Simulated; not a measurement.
# Charge state +1 of Mg_i (4-fold void) in MgSc2S4 (Fd-3m)

One charge state (+1) of a self-interstitial in MgSc2S4 (Fd-3m), run in a cell of 56 host atoms with 1 Mg put in.

Program: an electronic-structure code. Level of theory: plane-wave PAW DFT, PBEsol; relaxation and single points of a defect supercell at fixed charge in a uniform background. Results are calculated unless marked as measured.

### Step 1. Starting point

The cell holds 57 atoms: 9 Mg, 16 Sc and 32 S. Its edges and angles: a = 10.581 Å, b = 10.581 Å, c = 10.581 Å, α = 90.0°, β = 90.0°, γ = 90.0°. It derives from MgSc2S4 (space group Fd-3m). Nearest the centre at fractional (0.162, 0.125, 0.088): Mg57 at 0.00 Å, Mg5 at 2.36 Å, Mg1 at 2.36 Å, S25 at 2.36 Å, S49 at 2.36 Å, S53 at 2.79 Å, S46 at 2.79 Å, S37 at 3.16 Å. The cell carries charge +1.

The host's dielectric constants go in as inputs: 6.61 for the electrons alone, 15.67 with the ions, from a response run on this crystal (DFPT, PBEsol) at that run's own cell.

The cell's shortest repeat is 10.6 Å.

The total moment is held at 1 μB.

### Step 2. Geometry, PBEsol

Random displacements of about 0.05 Å break the site symmetry at the start, so that the relaxation can reach a distorted minimum if there is one. Forces are taken at one point at (¼, ¼, ¼). The cell holds 1 electron fewer than the neutral one, with a uniform background that keeps it neutral on the whole. The electron count is odd, so at least one spin is unpaired; this run locks the moment at 1 μB.

qp1_M1.relax/input.yaml reads:

```yaml
crystal:
  lattice:
    - [10.58071308, 0.0, 0.0]
    - [0.0, 10.58071308, 0.0]
    - [0.0, 0.0, 10.58071308]
  atoms:
    - { symbol: Mg, position: [0.0, 0.0, 0.0] }
    - { symbol: Mg, position: [0.0, 0.5, 0.5] }
    - { symbol: Mg, position: [0.5, 0.0, 0.5] }
    - { symbol: Mg, position: [0.5, 0.5, 0.0] }
    - { symbol: Mg, position: [0.25, 0.25, 0.25] }
    - { symbol: Mg, position: [0.25, 0.75, 0.75] }
    - { symbol: Mg, position: [0.75, 0.25, 0.75] }
    - { symbol: Mg, position: [0.75, 0.75, 0.25] }
    - { symbol: Sc, position: [0.125, 0.125, 0.625] }
    - { symbol: Sc, position: [0.125, 0.625, 0.125] }
    - { symbol: Sc, position: [0.625, 0.125, 0.125] }
    - { symbol: Sc, position: [0.625, 0.625, 0.625] }
    - { symbol: Sc, position: [0.375, 0.375, 0.625] }
    - { symbol: Sc, position: [0.375, 0.875, 0.125] }
    - { symbol: Sc, position: [0.875, 0.375, 0.125] }
    - { symbol: Sc, position: [0.875, 0.875, 0.625] }
    - { symbol: Sc, position: [0.375, 0.125, 0.875] }
    - { symbol: Sc, position: [0.375, 0.625, 0.375] }
    - { symbol: Sc, position: [0.875, 0.125, 0.375] }
    - { symbol: Sc, position: [0.875, 0.625, 0.875] }
    - { symbol: Sc, position: [0.125, 0.375, 0.875] }
    - { symbol: Sc, position: [0.125, 0.875, 0.375] }
    - { symbol: Sc, position: [0.625, 0.375, 0.375] }
    - { symbol: Sc, position: [0.625, 0.875, 0.875] }
    - { symbol: S, position: [0.38308278, 0.11691722, 0.11691722] }
    - { symbol: S, position: [0.38308278, 0.61691722, 0.61691722] }
    - { symbol: S, position: [0.88308278, 0.11691722, 0.61691722] }
    - { symbol: S, position: [0.88308278, 0.61691722, 0.11691722] }
    - { symbol: S, position: [0.36691722, 0.36691722, 0.86691722] }
    - { symbol: S, position: [0.36691722, 0.86691722, 0.36691722] }
    - { symbol: S, position: [0.86691722, 0.36691722, 0.36691722] }
    - { symbol: S, position: [0.86691722, 0.86691722, 0.86691722] }
    - { symbol: S, position: [0.36691722, 0.13308278, 0.63308278] }
    - { symbol: S, position: [0.36691722, 0.63308278, 0.13308278] }
    - { symbol: S, position: [0.86691722, 0.13308278, 0.13308278] }
    - { symbol: S, position: [0.86691722, 0.63308278, 0.63308278] }
    - { symbol: S, position: [0.11691722, 0.11691722, 0.38308278] }
    - { symbol: S, position: [0.11691722, 0.61691722, 0.88308278] }
    - { symbol: S, position: [0.61691722, 0.11691722, 0.88308278] }
    - { symbol: S, position: [0.61691722, 0.61691722, 0.38308278] }
    - { symbol: S, position: [0.38308278, 0.38308278, 0.38308278] }
    - { symbol: S, position: [0.38308278, 0.88308278, 0.88308278] }
    - { symbol: S, position: [0.88308278, 0.38308278, 0.88308278] }
    - { symbol: S, position: [0.88308278, 0.88308278, 0.38308278] }
    - { symbol: S, position: [0.13308278, 0.36691722, 0.63308278] }
    - { symbol: S, position: [0.13308278, 0.86691722, 0.13308278] }
    - { symbol: S, position: [0.63308278, 0.36691722, 0.13308278] }
    - { symbol: S, position: [0.63308278, 0.86691722, 0.63308278] }
    - { symbol: S, position: [0.13308278, 0.13308278, 0.86691722] }
    - { symbol: S, position: [0.13308278, 0.63308278, 0.36691722] }
    - { symbol: S, position: [0.63308278, 0.13308278, 0.36691722] }
    - { symbol: S, position: [0.63308278, 0.63308278, 0.86691722] }
    - { symbol: S, position: [0.11691722, 0.38308278, 0.11691722] }
    - { symbol: S, position: [0.11691722, 0.88308278, 0.61691722] }
    - { symbol: S, position: [0.61691722, 0.38308278, 0.61691722] }
    - { symbol: S, position: [0.61691722, 0.88308278, 0.11691722] }
    - { symbol: Mg, position: [0.161988, 0.125, 0.088012] }
  host:
    repeats: [1, 1, 1]
    atoms:
      - { symbol: Mg, position: [0.0, 0.0, 0.0] }
      - { symbol: Mg, position: [0.0, 0.5, 0.5] }
      # ... 54 more atoms of the perfect host
total_charge: 1
basis:
  ecutwfc: 420
  xc_grid: 2
hamiltonian:
  xc: pbesol
kpoints:
  mp_grid: { grid: [1, 1, 1], shift: [0.25, 0.25, 0.25] }
magnetization:
  spin_polarized: true
  initial_magnetization: 1
  spin_locking: { lock_magnetization: hard }
scf:
  occupations: { method: fixed }
  max_iter: 80
output:
  forces: true
  charged_corrections:
    epsilon: 6.61
    static_epsilon: 15.67
    defect_position: [0.161988, 0.125, 0.088012]
relax:
  f_tol: 0.02
  max_steps: 80
  random_displacement: { amplitude: 0.05, seed: 4862 }
checkpoint:
  write: "../qp1_M1.relax.run"
  compress: false
  write_wavefunctions: true
  write_every: 100000
```

The run is started by

```console
> dft run input.yaml --threads 4 --pin off --max-ram 14131MiB --backend cpu --events-out ev --progress --plain --runs-dir out
```

Numbers of over 12 decimals in the logs are rounded to 6 here.

What it wrote:

```text
[... repeated set-up lines and file paths are left out, and long positions are rounded to six places ...]
Engine: dft, x86_64-unknown-linux-gnu
Pseudopotentials: kind: paw
Pseudopotential: Mg, paw, valence charge 10, recommended cutoff 420 eV (normal), Mg.paw
Pseudopotential: Sc, paw, valence charge 11, recommended cutoff 420 eV (normal), Sc.paw
Pseudopotential: S, paw, valence charge 6, recommended cutoff 420 eV (normal), S.paw
Functional definition: PBEsol
  exchange = pbesol_x
  correlation = pbesol_c
Crystal: 57 atoms, lattice volume = 1184.527 Å³
Basis set: ecut = 420 eV, 23031 PW (Γ), exchange–correlation on 144×144×144 points (8 copies of the dense FFT grid, shifted against one another)
Bands: 286, of which v1, the nominal top of the filled ones, is band 229 counted from 1 (228 counted from 0)
Symmetry: 1 space group operations
k-points: 1
Non-local potential: Mg, projectors of the file, l = 0: 3, l = 1: 2, l = 2: 1
Non-local potential: Sc, projectors of the file, l = 0: 3, l = 1: 2, l = 2: 3, l = 3: 1
Non-local potential: S, projectors of the file, l = 0: 2, l = 1: 2, l = 2: 2
PAW form: soft (Blöchl's): semilocal exchange-correlation on the pseudo side does not see the compensation charge
PAW frozen core: Mg, regenerated for the run's functional, and the local potential with it (the file was generated under x = pbe(κ = 0.804, μ = 0.219515), c = pbe(β = 0.066725))
PAW frozen core: Sc, regenerated for the run's functional, and the local potential with it (the file was generated under x = pbe(κ = 0.804, μ = 0.219515), c = pbe(β = 0.066725))
PAW frozen core: S, regenerated for the run's functional, and the local potential with it (the file was generated under x = pbe(κ = 0.804, μ = 0.219515), c = pbe(β = 0.066725))
PAW one-centre angular grid: Mg, 110 points (default); XC on 64 Gauss nodes
PAW one-centre angular grid: Sc, 590 points (default); XC on 64 Gauss nodes
PAW one-centre angular grid: S, 110 points (default); XC on 64 Gauss nodes
Initial density: superposition of atomic densities (chi_scale 0.1, normalization cell, long waves kept (reshape's long-wave potential 0.17 eV rms))
Starting moments: Σ|m| = 1 μB on 57 of 57 sites
Initial wavefunctions: pseudopotential atomic-orbital guess
Functional: x = pbesol(κ = 0.804, μ = 0.123457), c = pbesol(β = 0.046)
SCF iter   1: F=—  HF=-79422.240607 eV  |F-HF|=—  |Δ(HF+E_count)|=         —  Δρ=2.05e-2 (↑2.02e-2 ↓2.05e-2)  dr2=4.23e1  dr2_m=2.52e-2  M=1.000 μB ∫|m|=1.008 μB  β_m=0.30  ethr=3.10e-3  ⟨swp⟩=4.0  Hψ=1786  notcnv=0  defer=108
preconditioner: auto → Resta (q_TF=auto, 2.328 Å⁻¹)  ε∞=7.0  [insulator: Δε(μ)=0.232 eV  Ē_g=7.041 eV  n_scr=250 (ndim 8)  ℏωp=17.3 eV  f_vac=0.000  ε∞_Penn≈7.0]
spin=Collinear: Resta preconditioning applied to the charge; magnetization (m = ρ↑ − ρ↓) channel mixes plain (no charge-response kernel on spin).
SCF iter   2: F=—  HF=-79416.877791 eV  |F-HF|=—  |Δ(HF+E_count)|=    5.36e0  Δρ=1.32e-2 (↑1.27e-2 ↓1.32e-2)  dr2=1.55e1  dr2_m=1.11e-2  M=1.000 μB ∫|m|=1.011 μB  β_m=0.50  ethr=3.10e-3  ⟨swp⟩=4.0  Hψ=887  notcnv=0  defer=110
SCF iter   3: F=—  HF=-79413.966629 eV  |F-HF|=—  |Δ(HF+E_count)|=    2.91e0  Δρ=4.65e-3 (↑4.62e-3 ↓4.65e-3)  dr2=1.88e0  dr2_m=1.85e-3  M=1.000 μB ∫|m|=1.050 μB  β_m=0.59  ethr=3.10e-3  ⟨swp⟩=2.0  Hψ=668  notcnv=0  defer=107
SCF iter   4: F=—  HF=-79413.755221 eV  |F-HF|=—  |Δ(HF+E_count)|=   2.11e-1  Δρ=1.55e-3 (↑1.55e-3 ↓1.50e-3)  dr2=1.68e-1  dr2_m=3.01e-4  M=1.000 μB ∫|m|=1.090 μB  β_m=0.73  ethr=4.11e-4  ⟨swp⟩=3.0  Hψ=673  notcnv=0  defer=110
SCF iter   5: F=—  HF=-79413.786281 eV  |F-HF|=—  |Δ(HF+E_count)|=   3.11e-2  Δρ=8.12e-4 (↑8.12e-4 ↓6.83e-4)  dr2=4.56e-2  dr2_m=2.30e-4  M=1.000 μB ∫|m|=1.102 μB  β_m=0.72  ethr=3.69e-5  ⟨swp⟩=3.0  Hψ=1057  notcnv=0  defer=111
SCF iter   6: F=—  HF=-79413.796302 eV  |F-HF|=—  |Δ(HF+E_count)|=   1.00e-2  Δρ=2.63e-4 (↑2.63e-4 ↓2.62e-4)  dr2=4.13e-3  dr2_m=6.42e-6  M=1.000 μB ∫|m|=1.105 μB  β_m=0.86  ethr=9.99e-6  ⟨swp⟩=4.0  Hψ=916  notcnv=0  defer=111
SCF iter   7: F=—  HF=-79413.802857 eV  |F-HF|=—  |Δ(HF+E_count)|=   6.55e-3  Δρ=9.95e-5 (↑9.95e-5 ↓8.77e-5)  dr2=7.03e-4  dr2_m=2.44e-6  M=1.000 μB ∫|m|=1.104 μB  β_m=0.81  ethr=9.05e-7  ⟨swp⟩=2.0  Hψ=825  notcnv=0  defer=111
SCF iter   8: F=—  HF=-79413.803090 eV  |F-HF|=—  |Δ(HF+E_count)|=   2.33e-4  Δρ=3.61e-5 (↑3.61e-5 ↓3.34e-5)  dr2=8.08e-5  dr2_m=2.97e-7  M=1.000 μB ∫|m|=1.103 μB  β_m=0.89  ethr=1.54e-7  ⟨swp⟩=2.5  Hψ=912  notcnv=0  defer=111
SCF iter   9: F=-79413.803158 eV  HF=-79413.803157 eV  |F-HF|=1.12e-6  |Δ(HF+E_count)|=   6.69e-5  Δρ=1.08e-5 (↑1.08e-5 ↓1.00e-5)  dr2=6.74e-6  dr2_m=1.91e-8  M=1.000 μB ∫|m|=1.103 μB  ethr=2.19e-9  ⟨swp⟩=3.0  Hψ=2105  notcnv=0
SCF 1 converged in 9 iterations: F = -79413.803158 eV  dr2 = 6.74e-6
  greatest PAW one-centre occupation: 1.000 electrons in one spin orbital (limit 2), on the Mg atom at site 0 (counted from 0), in its partial waves of l = 0
relax step   1: F+E_penalty+E_count = -79413.80315838 eV  Δ(F+E_penalty+E_count) = +0.000e0 eV  max|allowed force component| = 3.198e0 eV/Å  Δτ_max = 0.0000 Å  (9 SCF iters, dr2 threshold 1.00e-5 eV, accepted)
[... the SCF cycles and remarks between the steps are left out from here to the last step ...]
relax step   2: F+E_penalty+E_count = -79415.69824199 eV  Δ(F+E_penalty+E_count) = -1.895e0 eV  max|allowed force component| = 1.553e0 eV/Å  Δτ_max = 0.1948 Å  (6 SCF iters, dr2 threshold 1.00e-4 eV, accepted)
relax step   3: F+E_penalty+E_count = -79416.31404581 eV  Δ(F+E_penalty+E_count) = -6.158e-1 eV  max|allowed force component| = 4.793e-1 eV/Å  Δτ_max = 0.1948 Å  (5 SCF iters, dr2 threshold 1.00e-4 eV, accepted)
relax step   4: F+E_penalty+E_count = -79416.45368646 eV  Δ(F+E_penalty+E_count) = -1.396e-1 eV  max|allowed force component| = 1.878e-1 eV/Å  Δτ_max = 0.2000 Å  (6 SCF iters, dr2 threshold 2.19e-5 eV, accepted)
relax step   5: F+E_penalty+E_count = -79416.47578053 eV  Δ(F+E_penalty+E_count) = -2.209e-2 eV  max|allowed force component| = 8.283e-3 eV/Å  Δτ_max = 0.1288 Å  (6 SCF iters, dr2 threshold 3.36e-6 eV, accepted)
iter 1 solved again at ethr=4.11e-10 eV; its pass at ethr=3.10e-3 eV (dr2=1.88e-6 eV) is discarded
SCF iter   1: F=—  HF=-79416.475780 eV  |F-HF|=—  |Δ(HF+E_count)|=         —  Δρ=4.84e-6 (↑4.84e-6 ↓4.49e-6)  dr2=1.88e-6  dr2_m=5.24e-9  M=1.000 μB ∫|m|=1.097 μB  β_m=0.30  ethr=4.11e-10  ⟨swp⟩=1.0  Hψ=1396  notcnv=0  defer=104
SCF iter   2: F=—  HF=-79416.475781 eV  |F-HF|=—  |Δ(HF+E_count)|=   1.97e-7  Δρ=3.42e-6 (↑3.41e-6 ↓3.42e-6)  dr2=1.04e-6  dr2_m=7.25e-10  M=1.000 μB ∫|m|=1.097 μB  β_m=0.65  ethr=4.11e-10  ⟨swp⟩=1.5  Hψ=469  notcnv=0  defer=104
SCF iter   3: F=—  HF=-79416.475781 eV  |F-HF|=—  |Δ(HF+E_count)|=   5.14e-7  Δρ=1.69e-6 (↑1.69e-6 ↓1.43e-6)  dr2=2.77e-7  dr2_m=9.57e-10  M=1.000 μB ∫|m|=1.097 μB  β_m=0.70  ethr=2.28e-10  ⟨swp⟩=2.0  Hψ=656  notcnv=0  defer=104
SCF iter   4: F=-79416.475781 eV  HF=-79416.475781 eV  |F-HF|=3.00e-9  |Δ(HF+E_count)|=   1.15e-7  Δρ=3.95e-7 (↑3.89e-7 ↓3.95e-7)  dr2=8.09e-9  dr2_m=2.12e-11  M=1.000 μB ∫|m|=1.097 μB  ethr=2.19e-11  ⟨swp⟩=2.0  Hψ=1738  notcnv=0
SCF 6 converged in 4 iterations: F = -79416.475781 eV  dr2 = 8.09e-9
relax step   6: F+E_penalty+E_count = -79416.47578118 eV  Δ(F+E_penalty+E_count) = -6.446e-7 eV  max|allowed force component| = 8.106e-3 eV/Å  Δτ_max = 0.0000 Å  (4 SCF iters, accepted)
NSCF: frozen V_eff on 1 k-points
the band table was solved once a step of the walk had ended and its energy, with any forces and stress, was formed, with the checks that follow a solve (2342 applications of the Hamiltonian). They found nothing against the state; [...]
SCF converged after 4 iterations
Magnetization: 1.0000 μB (229.0000 up, 228.0000 down)
Absolute magnetization: 1.0972 μB (∫|ρ↑−ρ↓|, with the PAW one-centre terms)
Spin contamination: 0.0007 ħ² per cell (⟨S²⟩ above its minimum at these occupations)
Per-site moments (μB) at R_I (Å): [(0.00619316, 0.936638), (0.0058859, 0.997922), (0.00588952, 0.997993), [... 54 left out ...]
Free energy (F): -79416.475781 eV
Harris-Foulkes:  -79416.475781 eV  (|F-HF|=3.00e-9)
Internal energy: -79416.475781 eV  (E = F + TS)
E sigma→0 (E₀):  -79416.475781 eV
Fermi energy:    7.822293 (↑ 7.822293, ↓ 5.956822) eV
--- Per-component energies (eV) ---
  E_band       = -6087.344656
  E_kinetic    = 8311.525112
  E_local      = -34884.014141  (includes V_loc(G=0)·N_el)
  E_nonlocal   = 3070.400866
  E_hartree    = 12437.658357
  E_xc         = -5020.628612
  E_vxc        = -5231.157892  (∫ρ·V_xc dr)
  E_paw        = -36121.818250  (= ΣΔE_a)
  E_vpaw       = -2229.415069  (= ΣTr[D̂ρ^β])
  E_aug_tail   = 0.000187  (compensation charges beyond the density's cutoff)
  E_ewald      = -27214.175838
  E_core_change = 4.576539  (= ΣΔE_core)
  E_smearing   = -0.000000  (= −TS)
  E_closure    = -0.000000  (closes the sum)
  E_deformation_potential = 13.707090  (in the stress; not in F)
  Σ components = -79416.475781   (vs F -79416.475781, Δ=0.00e0)
--- Forces (eV/Å), atoms counted from 1 ---
  atom   1  Mg     0.00141570    -0.00025843    -0.00621001
  atom   2  Mg     0.00235560    -0.00021396    -0.00195767
  [... 2 atoms left out ...]
  atom   5  Mg     0.00537950     0.00362620    -0.00209552
  [... 11 atoms left out ...]
  atom  17  Sc     0.00162081    -0.00026276    -0.00227774
  [... 7 atoms left out ...]
  atom  25  S     -0.00383855     0.00029902     0.00161082
  [... 9 atoms left out ...]
  atom  35  S      0.00027306    -0.00157366    -0.00057823
  [... 1 atom left out ...]
  atom  37  S      0.00172641     0.00139149    -0.00142864
  [... 8 atoms left out ...]
  atom  46  S     -0.00142881     0.00218869    -0.00014811
  [... 2 atoms left out ...]
  atom  49  S      0.00016090    -0.00020388     0.00256687
  [... 3 atoms left out ...]
  atom  53  S      0.00091361    -0.00183198     0.00222063
  [... 3 atoms left out ...]
  atom  57  Mg    -0.00810574     0.00084144     0.00690039
  max |Σ_I F_I| component: 2.20e-5 eV/Å
--- Charged-cell corrections in eV (Makov–Payne, q = +1.000 e, ε = 15.670) ---
  F (periodic)     = -79416.475781  (uncorrected; the corrections below are reported, never added to it)
  E_corr1          = +0.123209  (monopole, q²α_M/2εL)
  F Makov-Payne    = -79416.352572  (F + E_corr1; no measured alignment; for a localised charge, not one spread in a band: unchecked)
  no potential alignment in this run, which stands beside a crystal: run the host's input off dft write-host-input, and read the two finished runs by dft place-levels (neither reads a slab, a wire or a sheet, whose cell leaves a vacuum)
--- Band table (eV) ---
  k-point 0 ↑: bands = ["-68.8665", "-68.4155", "-68.4153", "-68.1302", [... 278 left out ...] "10.2403", "10.2848", "10.2848", "10.3079"]
  k-point 0 ↓: bands = ["-68.8614", "-68.4117", "-68.4115", "-68.1273", [... 278 left out ...] "10.2597", "10.3068", "10.3068", "10.3247"]
--- Relaxed structure (6 steps of the walk, 6 accepted, 0 SCFs on fresh bases) ---
  F+E_penalty+E_count = -79416.47578118 eV   max|allowed force component| = 8.106e-3 eV/Å
  atoms:
    - { symbol: Mg, position: [-0.023382, -0.023984, -0.023697] }
    - { symbol: Mg, position: [0.004009, 0.500403, 0.500224] }
    [... 2 atoms left out ...]
    - { symbol: Mg, position: [0.273772, 0.273210, 0.273454] }
    [... 11 atoms left out ...]
    - { symbol: Sc, position: [0.375983, 0.124681, 0.873999] }
    [... 7 atoms left out ...]
    - { symbol: S, position: [0.373578, 0.121728, 0.121452] }
    [... 9 atoms left out ...]
    - { symbol: S, position: [0.877740, 0.127946, 0.127684] }
    [... 1 atom left out ...]
    - { symbol: S, position: [0.122300, 0.121397, 0.372289] }
    [... 8 atoms left out ...]
    - { symbol: S, position: [0.128718, 0.876754, 0.127563] }
    [... 2 atoms left out ...]
    - { symbol: S, position: [0.128513, 0.127630, 0.876449] }
    [... 3 atoms left out ...]
    - { symbol: S, position: [0.122486, 0.372594, 0.121314] }
    [... 3 atoms left out ...]
    - { symbol: Mg, position: [0.126133, 0.124688, 0.123870] }
```

Run time: 2.4 min. Hardware: 4 threads of Intel Xeon Platinum 8375C at 2.90GHz (Ice Lake), shared host; peak memory 3.6 GiB.

Relaxation path:

```csv
step,energy less that of the first step (eV),largest force component (eV/Å)
1,0.0000,3.1984
2,-1.8951,1.5535
3,-2.5109,0.4793
4,-2.6505,0.1878
5,-2.6726,0.0083
6,-2.6726,0.0081
```

The atoms that moved most (Å, from the sites as typed, ahead of the random displacement, the mean shift of all atoms taken out):

| atom | dx | dy | dz | length |
| --- | --- | --- | --- | --- |
| Mg57 | -0.378 | 0.000 | 0.378 | 0.534 |
| Mg1 | -0.246 | -0.250 | -0.252 | 0.432 |
| Mg5 | 0.253 | 0.249 | 0.247 | 0.432 |
| S41 | 0.160 | 0.152 | 0.145 | 0.264 |
| S32 | -0.145 | -0.152 | -0.160 | 0.264 |
| S35 | 0.116 | -0.051 | -0.059 | 0.140 |
| S37 | 0.058 | 0.051 | -0.116 | 0.139 |
| S53 | 0.060 | -0.107 | 0.045 | 0.131 |

The largest force component ends at 0.0081 eV/Å, within the tolerance of 0.02 eV/Å. The energy fell by 2.67 eV, counted from the randomly displaced start.

Neighbours of Mg57 at the end:

| atom | distance (Å) |
| --- | --- |
| S49 | 2.618 |
| S25 | 2.618 |
| S53 | 2.623 |
| S46 | 2.624 |
| S35 | 2.629 |
| S37 | 2.629 |
| Mg5 | 2.723 |
| Mg1 | 2.723 |

(Continued in part 2 of 2.)

[Logs are printed without paths, hosts, clocks, repeated set-up lines and the standing remarks that a program may print on its own settings, such as how far it seeks lower states.]

[Hosts, paths, dates, database ids (printed as entryN), source tags and the programs' standing remarks are cut or masked in the printed files.]

[A defect's name tells the site on which it was built; relaxed atoms can leave that site.]

[For some hosts the program warned that the k-mesh of the response run may be too coarse for force constants and the static dielectric constant; such warnings are not shown here.]
